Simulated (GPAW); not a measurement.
An input for GPAW 26.7.0 (TlCl (Fm-3m)):

```python
import json
import numpy as np
from gpaw.mpi import world
from gpaw.response.g0w0 import G0W0

gw = G0W0('full.gpw',
    filename='gw',
    kpts=[0, 7],
    bands=(8, 12),
    ecut=120,
    nbands=199,
    integrate_gamma='WS',
    frequencies={'type': 'nonlinear', 'domega0': 0.1, 'omega2': 15.0},
    eta=0.1,
    nblocksmax=True)
gw.calculate()
res = {mode: {k: v for k, v in r.items() if k != 'sigma_eskwn'}
       for mode, r in gw.all_results.items()}

if world.rank == 0:
    with open('result.json', 'w') as f:
        json.dump(res, f, default=lambda x: x.tolist())
```

```sh
mpirun -n 4 gpaw python run.py
```

The stored states that it reads are on a 4×4×4 mesh. Symmetry: Fm-3m, No. 225, cubic system. The conventional cell has a = 6.439 Å, b = 6.439 Å, c = 6.439 Å, α = 90.00°, β = 90.00°, γ = 90.00°. Tl has 6 Cl at 3.22 Å nearest. Nearest to Cl lie 6 Tl at 3.22 Å. Farther neighbours and most contacts between anions are not listed.

Q: Estimate wall time and host memory on 4 MPI ranks of Arm Neoverse V2, shared host.

It took 97 s; on shared hardware allow 48 s to 3.2 min. Peak host memory was 2.0 GiB.

The screening grows as filled bands × empty bands × pairs of k points, times the square of the screening basis for the matrix.

[Paths, hosts, dates, memory and timing lines, banners, echoed tables and standing remarks are left out of the program output.]

[Logs are printed without paths, hosts, clocks, repeated set-up lines and the standing remarks that a program may print on its own settings, such as how far it seeks lower states.]

[Runs of the session that timed out or met a known fault of the program may be left out.]

[Hosts, paths, dates, database ids (printed as entryN), source tags and the programs' standing remarks are cut or masked in the printed files.]
